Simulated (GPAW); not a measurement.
Consider CdPS3 (R3).

```xyz
10
Lattice="3.1120 1.7967 6.4967 -3.1120 1.7967 6.4967 0.0000 -3.5934 6.4967" Properties=species:S:1:pos:R:3 pbc="T T T"
Cd    0.0000    0.0000   13.0839
Cd    0.0000    0.0000    6.4142
S    -0.9299    1.8873   11.3126
S     2.0994   -0.1383   11.3126
S    -1.1695   -1.7489   11.3126
S     0.9268   -1.8596    8.1877
S    -2.0738    0.1272    8.1877
S     1.1471    1.7324    8.1877
P     0.0000    0.0000   18.3667
P     0.0000    0.0000    1.1044
```

Absorber: atom 6, with 1 P at 2.05 Å (terminal, site symmetry 1). Method: GPAW, LDA, full core hole (charged cell), 10-atom cell with 6.2 Å between holes, 3×3×3 k points, dipole transitions, Gaussian full width 0.9 eV up to 4 eV, rising linearly to 3.5 eV at 25 eV.

Question: What does the S K edge look like?

Main maxima up to 24 eV above the zero (height): 0.9 eV (2.83), 2.3 eV (1.58), 4.0 eV (0.83), 7.5 eV (1.16) and 19.5 eV (0.97). A K edge sees empty p states on the absorber. The total-energy difference plus the lowest empty eigenvalue puts the zero at 2473.97 eV. One term is added: -16.82 eV, since the hole is spin-paired here and a spin-polarised one costs that much less in the free atom (computed apart). The photon energy is then 2457.15 eV. The functional and the charged cell's background leave an error in such absolute values: in the free atom LDA prices this hole 9.1 eV below PBE (computed apart), and PBE is itself good to a few eV.

The S K spectrum (energy from the lowest empty level; intensity scaled to a mean of 1 over the first 20 eV; polarised curves are means over the symmetry-equivalent atoms):

```
E (eV)  isotropic  ε ⊥ c  ε ∥ c
  -2.0       0.00   0.00   0.00
  -1.0       0.00   0.00   0.00
   0.0       0.49   0.59   0.31
   1.0       2.76   3.57   1.13
   2.0       1.51   1.39   1.74
   3.0       0.96   0.94   1.00
   4.0       0.83   0.95   0.59
   5.0       0.82   0.86   0.73
   6.0       0.69   0.75   0.57
   7.0       1.04   1.08   0.95
   8.0       1.13   1.10   1.20
   9.0       1.10   1.14   1.03
  10.0       0.96   0.98   0.90
  11.0       0.80   0.77   0.86
  12.0       0.65   0.59   0.76
  13.0       0.65   0.61   0.72
  14.0       0.77   0.75   0.80
  15.0       0.85   0.86   0.84
  16.0       0.89   0.91   0.85
  17.0       0.88   0.91   0.82
  18.0       0.90   0.95   0.82
  19.0       0.96   1.02   0.85
  20.0       0.97   1.02   0.85
  21.0       0.91   0.96   0.83
  22.0       0.87   0.89   0.81
  23.0       0.86   0.88   0.81
  24.0       0.87   0.88   0.84
  25.0       0.87   0.86   0.89
  26.0       0.88   0.84   0.95
  27.0       0.89   0.83   0.99
  28.0       0.88   0.83   0.99
  29.0       0.87   0.83   0.95
  30.0       0.87   0.84   0.93
  31.0       0.89   0.86   0.93
```

The crystal has 2 inequivalent S sites and not all are shown here, while a measurement adds them all. The holes are only 6.2 Å apart, so the shape is probably not converged with cell size; no larger cell was run here. The mesh is coarse (0.40 Å⁻¹ between points), so small maxima may be mesh ripples. Lifetime broadening is put in by hand, and intensities beyond about 20 eV depend on it and on the partial waves. The structure is a published determination, not relaxed.

What the underlying runs cost (GPAW, LDA, CdPS3, 10 atoms, k-mesh 3×3×3, cutoff 430 eV), all on 4 MPI ranks of Intel Xeon Platinum 8488C (Sapphire Rapids), shared host:

| run | spectrum's k-mesh | empty bands | core hole | wall time |
| --- | --- | --- | --- | --- |
| SCF | – | – | – | 20 s |
| core-level spectrum | 3×3×3 | 132 | FCH | 51 s |

[Banner, clock and machine lines of the logs are left out without a mark of their own.]

[Logs are printed without paths, hosts, clocks, repeated set-up lines and the standing remarks that a program may print on its own settings, such as how far it seeks lower states.]

[Hosts, paths, dates, database ids (printed as entryN), source tags and the programs' standing remarks are cut or masked in the printed files.]

[Lists of maxima count a maximum above −3 eV only where it reaches 4 % of the highest in the window and stands out from its surroundings by 2 % of it (1.5 % where it reaches 55 %); shoulders and weaker maxima are passed over, and of the rest the first, up to two pre-edge ones and the few strongest are named.]
